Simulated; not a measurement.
# Ca_Al-Bi_N (0) in a 72-atom cell of AlN (P6_3mc), part 2 of 3

One charge state (0) of a complex in AlN (P6_3mc), run in a cell of 72 host atoms with 1 Al and 1 N taken out and 1 Ca and 1 Bi put in.

Plane-wave PAW DFT, r2SCAN; relaxation and single points of a defect supercell.

So far: Set-up; Geometry, r2SCAN.

### 3. Single point

Level of this step: plane-wave PAW DFT, r2SCAN; single point of a neutral defect supercell on the structure relaxed with r2SCAN; PAW set soft_1.

Defect states can disperse in a cell of this size, so the energy is taken again at a 2×2×2 shifted mesh, on the relaxed structure. This run also reports how far each state near the gap is spread, and the spin density at the nuclei.

The sampling is now a 2×2×2 shifted mesh.

q0_M1.point/input.yaml reads:

```yaml
crystal:
  checkpoint: "../q0_M1.relax.run"
  host: checkpoint
basis:
  ecutwfc: 500
  xc_grid: 2
hamiltonian:
  xc: r2scan
  pseudopotentials: { kind: paw, paw: { folder: soft_1 } }
kpoints:
  mp_grid: { grid: [2, 2, 2], shift: [0.5, 0.5, 0.5] }
magnetization:
  spin_polarized: true
  initial_magnetization: 1
  spin_locking: { lock_magnetization: hard }
scf:
  occupations: { method: fermi_dirac, width: 0.01 }
  max_iter: 60
output:
  forces: true
  eigenvalues: true
  charged_corrections:
    epsilon: [4.49, 4.49, 4.72]
    static_epsilon: [8.15, 8.15, 9.65]
    defect_position: [0.333333, 0.5, 0.47]
  eigenstates: { localisation: true }
  populations: true
  efg: {}
  band_densities: [{ bands: [v1, v1] }, { bands: [c1, c1] }]
  write_density: true
  write_potential: true
  volumetric_format: npy
  elf: true
checkpoint:
  read: "../q0_M1.relax.run"
  write: "../q0_M1.point.run"
  compress: false
  write_wavefunctions: false
  write_every: 100000
```

The run is started by

```console
$ dft run input.yaml --threads 4 --pin off --max-ram 7536MiB --backend cpu --events-out ev --progress --plain --runs-dir out
```

Numbers of over 12 decimals in the logs are rounded to 6 here.

The log of the run:

```text
[...]
crystal.checkpoint: the structure is that of <dir>, a `relax` run, at its step 11: its result, under r2scan at a charge of 0 e; 72 atoms read, 0 with a starting moment; crystal.structure_sha256 for this input is
Bi: output.efg is read without spin–orbit coupling, which moves field gradients at and beside such atoms by some per cent and up to a factor of two; PAW files take it under magnetization.noncollinear and magnetization.spin_orbit
[...]
Crystal: 72 atoms, lattice volume = 748.907 Å³
Basis set: ecut = 500 eV, 18913 PW (Γ), exchange–correlation on 144×144×150 points (8 copies of the dense FFT grid, shifted against one another)
Bands: 225, of which v1, the nominal top of the filled ones, is band 153 counted from 1 (152 counted from 0)
Symmetry: 1 space group operations
[...]
k-points: 4 of 8 (time reversal used)
[...]
Stability of the state it starts from, as read at its close in the collinear treatment: not read, because the mixer in use, unlike msr1, does not test its closes by its own steps (another_mixer); its run was given moments
Starting moments: Σ|m| = 1 μB on 72 of 72 sites; this step starts from the density that it was given
[...]
SCF iter  11: F=-46721.372465 eV  HF=-46721.372465 eV  |F-HF|=9.68e-10  |Δ(HF+E_count)|=   1.43e-8  Δρ=5.33e-7 (↑5.33e-7 ↓5.21e-7)  dr2=5.76e-9  dr2_τ=6.00e-11  dr2_m=1.15e-10  M=1.000 μB ∫|m|=1.156 μB  ethr=9.16e-12  ⟨swp⟩=7.0  Hψ=7595  notcnv=0
SCF 1 converged in 11 iterations: F = -46721.372465 eV  dr2 = 5.76e-9
[...]
this state was not tested for a lower state beside it, because the mixer in use, unlike msr1, does not test its closes by its own steps (another_mixer; see scf.mixing.algorithm and scf.lower_state_search)
SCF converged after 11 iterations
Magnetization: 1.0000 μB (153.0000 up, 152.0000 down)
Absolute magnetization: 1.1660 μB (∫|ρ↑−ρ↓|, with the PAW one-centre terms)
[...]
Per-site moments (μB) at R_I (Å): [(1.1613981571309302e-5, 0.774856), (0.00295133, 0.760596), (-0.000509947, 0.753007), [... 69 left out ...]
Free energy (F): -46721.372465 eV
[...]
Internal energy: -46721.372465 eV  (E = F + TS)
E sigma→0 (E₀):  -46721.372465 eV
Fermi energy:    9.835143 (↑ 11.156453, ↓ 9.834848) eV
[...]
--- Forces (eV/Å), atoms counted from 1 ---
  atom   1  Al     0.04471857    -0.02231525    -0.01227335
  atom   2  Al     0.18371523     0.04369026     0.06657145
  [... 6 atoms left out ...]
  atom   9  Al    -0.02787549     0.01103368     0.03026033
  atom  10  Al    -0.00307359    -0.04561581    -0.15748039
  atom  11  Bi    -0.08111594    -0.08728698     0.04791260
  [... 1 atom left out ...]
  atom  13  Al     0.04399502     0.00455979    -0.01783691
  [... 20 atoms left out ...]
  atom  34  Ca     0.08306721    -0.12651414     0.04448861
  atom  35  N      0.19022516     0.02165333     0.02958913
  atom  36  N     -0.07561140     0.04373089     0.01134931
  [... 3 atoms left out ...]
  atom  40  N     -0.04195073     0.03485651     0.08238427
  [... 2 atoms left out ...]
  atom  43  N     -0.03691688    -0.03102455    -0.02202807
  [... 29 atoms left out ...]
  max |Σ_I F_I| component: 2.12e-2 eV/Å
--- PAW observables at the nuclei: V_zz in 10²¹ V/m², potentials from the cell's mean, atoms counted from 1 ---
  [... 2 lines on atoms farther from the defect left out ...]
  atom   2  Al V_zz =    +1.635667   η = 0.4583   by run symmetry: allowed
            electrostatic potential = -1231.978871 V   contact ρ = 10109.459390 e/Å³   contact ρ_s (e/Å³): all electrons +0.034318, valence +0.028830
  [... 12 lines on atoms farther from the defect left out ...]
  atom   9  Al V_zz =    +3.223754   η = 0.3527   by run symmetry: allowed
[...]
atom  10  Al V_zz =    +2.328055   η = 0.4905   by run symmetry: allowed
[...]
atom  11  Bi V_zz =  +115.842979   η = 0.2098   by run symmetry: allowed
[...]
atom  13  Al V_zz =    +2.840409   η = 0.6185   by run symmetry: allowed
[...]
atom  34  Ca V_zz =    +6.945641   η = 0.6123   by run symmetry: allowed
[...]
atom  35  N  V_zz =    -2.261198   η = 0.1947   by run symmetry: allowed
[...]
atom  36  N  V_zz =    -2.203728   η = 0.3949   by run symmetry: allowed
[...]
atom  40  N  V_zz =    -2.374274   η = 0.3282   by run symmetry: allowed
[...]
atom  43  N  V_zz =    -2.386126   η = 0.2433   by run symmetry: allowed
[...]
--- Band table (eV; the first three rows and the last of 8) ---
[...]
[... further k-points left out ...]
--- Löwdin populations: 72 sites ---
  site symbol       q [e]    m [muB]
     0     Al      1.8502    -0.0002
     1     Al      2.0767     0.0139
  [... 6 atoms left out ...]
     8     Al      1.9884    -0.0057
     9     Al      2.0661     0.0408
    10     Bi     15.1369     0.5998
  [... 1 atom left out ...]
    12     Al      1.8801    -0.0018
  [... 20 atoms left out ...]
    33     Ca      8.1283     0.0116
    34      N      6.1668     0.0941
    35      N      6.0738     0.0084
  [... 3 atoms left out ...]
    39      N      6.1554     0.0038
  [... 2 atoms left out ...]
    42      N      6.1835     0.0622
  [... 29 atoms left out ...]
  spilling = 0.009285 (of n_electrons = 305.000000)
--- Band densities, each state counted as filled ---
  window                                       electrons  max residual (eV)  cut levels
  bands: [v1, v1]                    1.000000 + 1.000000             2.5e-4           0
  bands: [c1, c1]                    1.000000 + 1.000000             1.2e-4           0
```

It took 3.8 min on 4 threads of Arm Neoverse V1, shared host; peak memory 4.8 GiB.

Under r2SCAN at a 2×2×2 shifted mesh the largest force component on this structure is 0.19 eV/Å, so it isn't at rest in these settings.

From eigenstates.tsv, first k-point; energies on the run's zero. The participation number counts the atoms that a state is spread over, of 72; bands count from 0.

| spin | band | energy (eV) | occupation | participation | largest share on | share |
| --- | --- | --- | --- | --- | --- | --- |
| down | 146 | 7.254 | 1.00 | 23.7 | N35 | 0.11 |
| down | 147 | 7.397 | 1.00 | 11.7 | N40 | 0.24 |
| down | 148 | 7.614 | 1.00 | 9.7 | N35 | 0.25 |
| down | 149 | 7.913 | 1.00 | 7.0 | N43 | 0.31 |
| down | 150 | 9.194 | 1.00 | 7.4 | Bi11 | 0.31 |
| down | 151 | 9.322 | 1.00 | 6.5 | Bi11 | 0.34 |
| down | 152 | 10.171 | 0.00 | 5.2 | Bi11 | 0.40 |
| down | 153 | 13.070 | 0.00 | 29.3 | Al10 | 0.08 |
| down | 154 | 13.209 | 0.00 | 27.9 | Ca34 | 0.14 |
| down | 155 | 13.362 | 0.00 | 45.1 | Ca34 | 0.05 |
| down | 156 | 13.445 | 0.00 | 43.4 | Ca34 | 0.07 |
| up | 147 | 7.353 | 1.00 | 16.8 | N40 | 0.17 |
| up | 148 | 7.531 | 1.00 | 12.3 | N35 | 0.21 |
| up | 149 | 7.804 | 1.00 | 7.8 | N43 | 0.31 |
| up | 150 | 9.017 | 1.00 | 6.6 | Bi11 | 0.35 |
| up | 151 | 9.051 | 1.00 | 7.4 | Bi11 | 0.32 |
| up | 152 | 9.255 | 1.00 | 6.2 | Bi11 | 0.34 |
| up | 153 | 13.062 | 0.00 | 29.2 | Al10 | 0.08 |
| up | 154 | 13.185 | 0.00 | 26.2 | Ca34 | 0.15 |
| up | 155 | 13.339 | 0.00 | 44.6 | Ca34 | 0.06 |
| up | 156 | 13.423 | 0.00 | 42.8 | Ca34 | 0.08 |
| up | 157 | 13.513 | 0.00 | 49.1 | Ca34 | 0.07 |

Under r2SCAN at the first k-point of a 2×2×2 shifted mesh, the highest filled state is spin down, spread over 6 of 72 atoms, and the lowest empty one, 0.85 eV above it, is spin down, spread over 5 of 72 atoms.

Löwdin populations of the atoms near the centre, and their excess over far atoms of the same element, which can also hold differences between inequivalent host sites (the log counts sites from 0):

| atom | distance from the centre (Å) | electrons | excess |
| --- | --- | --- | --- |
| Bi11 | 0.71 | 15.137 | - |
| Ca34 | 2.01 | 8.128 | - |
| Al2 | 2.61 | 2.077 | 0.218 |
| N35 | 2.63 | 6.167 | 0.091 |
| Al10 | 2.64 | 2.066 | 0.208 |
| N43 | 2.70 | 6.184 | 0.108 |
| N40 | 2.98 | 6.155 | 0.080 |
| Al13 | 3.00 | 1.880 | 0.022 |

The largest moments in the atoms' spheres: Bi11 0.16, N35 0.07, N43 0.05, N59 0.04, Ca34 0.04, N51 0.03 μB.

Isotropic hyperfine couplings from the contact spin densities (Fermi contact term with core polarisation, no dipolar part), the largest:

| atom | isotope | distance from the centre (Å) | contact spin density (e/Å³) | A (MHz) |
| --- | --- | --- | --- | --- |
| Bi11 | 209Bi | 0.71 | 2.76 | 298.8 |
| Al10 | 27Al | 2.64 | 0.285 | 49.2 |
| Al58 | 27Al | 4.00 | 0.143 | 24.7 |
| Ca34 | 43Ca | 2.01 | 0.368 | -16.4 |
| N35 | 14N | 2.63 | 0.333 | 15.9 |
| N59 | 14N | 3.83 | 0.286 | 13.7 |
| Al66 | 27Al | 4.03 | 0.0551 | 9.5 |
| N51 | 14N | 3.82 | 0.186 | 8.9 |
| N43 | 14N | 2.70 | 0.171 | 8.2 |
| Al9 | 27Al | 3.11 | -0.0419 | -7.2 |

Spin density in the ac plane at fractional y = 0.500, through the centre, with atoms of Al and Bi and N within 0.45 Å of it.

Ten even steps from '0' (-0.01 e/Å³) to '9' (0.13 e/Å³), each cell a mean:
```
00000000000000000000000000
00000000000000000000000000
00000000000000000000000000
00000000000000000000000000
00000000000000000000000000
00000000000000000000000000
00000000000000000000000000
00000000000000000000000000
00000000000000000000000000
00000000111000000000000000
00111000243200000000000000
00133101477410100000000000
00255201279510110010011112
00255212359510220111011112
00134211156310110010000001
00123210133100000000000000
00001100011000000000000000
00000000000000000000000000
00110000000000000000000000
00110000000000000000000000
00000000000000000000000000
00000000000000000000000000
00000000000000000000000000
00000000000000000000000000
```
Columns run along a (9.3 Å), rows up along c (10.0 Å). Atoms in or near the plane, at fractional coordinates: Al at (0.23, 0.17), Bi at (0.27, 0.42), N at (0.44, 0.76), Al at (0.89, 0.25), Al at (0.78, 0.49), N at (0.90, 0.44), Al at (0.78, 0.00), N at (0.77, 0.68).

ELF in the ac plane at fractional y = 0.500, through the centre, with atoms of Al and Bi and N within 0.45 Å of it. It is the smooth field of the valence electrons, not physical close to the nuclei.

Values, 13 rows by 16 columns, each cell a mean:
```
0.60 0.13 0.74 0.80 0.80 0.75 0.14 0.28 0.81 0.79 0.83 0.48 0.25 0.82 0.77 0.84
0.35 0.12 0.40 0.67 0.59 0.32 0.36 0.33 0.44 0.69 0.64 0.27 0.18 0.60 0.78 0.69
0.47 0.54 0.46 0.17 0.17 0.65 0.77 0.75 0.46 0.12 0.26 0.40 0.40 0.28 0.21 0.25
0.84 0.76 0.84 0.37 0.22 0.79 0.78 0.80 0.65 0.20 0.73 0.81 0.79 0.74 0.14 0.54
0.73 0.76 0.61 0.28 0.19 0.33 0.38 0.30 0.18 0.16 0.61 0.78 0.78 0.66 0.19 0.39
0.24 0.26 0.39 0.47 0.47 0.40 0.14 0.22 0.32 0.11 0.21 0.42 0.45 0.27 0.28 0.31
0.63 0.25 0.72 0.48 0.30 0.38 0.38 0.13 0.27 0.58 0.74 0.35 0.05 0.59 0.79 0.81
0.63 0.27 0.52 0.33 0.13 0.23 0.42 0.23 0.61 0.80 0.81 0.59 0.17 0.69 0.77 0.78
0.23 0.10 0.27 0.47 0.43 0.43 0.32 0.14 0.41 0.65 0.48 0.21 0.16 0.29 0.55 0.55
0.65 0.63 0.44 0.37 0.47 0.35 0.38 0.54 0.35 0.06 0.37 0.68 0.72 0.64 0.12 0.18
0.84 0.76 0.83 0.35 0.07 0.66 0.80 0.81 0.74 0.19 0.63 0.82 0.75 0.80 0.28 0.48
0.63 0.73 0.56 0.26 0.16 0.50 0.73 0.72 0.43 0.12 0.26 0.61 0.70 0.45 0.13 0.24
0.23 0.13 0.41 0.66 0.66 0.43 0.23 0.24 0.40 0.57 0.59 0.19 0.09 0.44 0.58 0.52
```
Columns run along a (9.3 Å), rows up along c (10.0 Å). Atoms in or near the plane, at fractional coordinates: Al at (0.23, 0.17), Bi at (0.27, 0.42), N at (0.44, 0.76), Al at (0.89, 0.25), Al at (0.78, 0.49), N at (0.90, 0.44), Al at (0.78, 0.00), N at (0.77, 0.68).

Electrostatic potential energy in the ac plane at fractional y = 0.500, through the centre, with atoms of Al and Bi and N within 0.45 Å of it. With pseudopotentials it is smooth inside the atoms' cores, unlike the true potential.

Ten even steps from '0' (-24 eV) to '9' (11 eV), each cell a mean:
```
55656314755656534655555336
75568525865557635876675126
98889888987678878998998669
99998777899998777899998778
89997555685577555799985556
77676565561046554688865655
62146555674367555742465555
73268766899998777720177667
98899999999988889964699889
87789999999877789988889999
54568999999866789865568998
55557743368877889757756887
65567300016899866657755314
88886100005899733765566203
99997200006999966998888758
99999621158999888999998878
89999977799997556899986555
69999877899986565688875665
65478555688776565662265565
72046576574247656751167656
96467555575368888986689889
98888756788899999987789999
75568888887789999755568999
55657768864557888657657888
```
Columns run along a (9.3 Å; values clipped at the 3rd and 97th percentile), rows up along c (10.0 Å). Atoms in or near the plane, at fractional coordinates: Al at (0.23, 0.17), Bi at (0.27, 0.42), N at (0.44, 0.76), Al at (0.89, 0.25), Al at (0.78, 0.49), N at (0.90, 0.44), Al at (0.78, 0.00), N at (0.77, 0.68).

[end of part 2 of 3]

[Logs are printed without paths, hosts, clocks, repeated set-up lines and the standing remarks that a program may print on its own settings, such as how far it seeks lower states.]

[Hosts, paths, dates, database ids (printed as entryN), source tags and the programs' standing remarks are cut or masked in the printed files.]

[A defect's name tells the site on which it was built; relaxed atoms can leave that site.]

[For some hosts the program warned that the k-mesh of the response run may be too coarse for force constants and the static dielectric constant; such warnings are not shown here.]
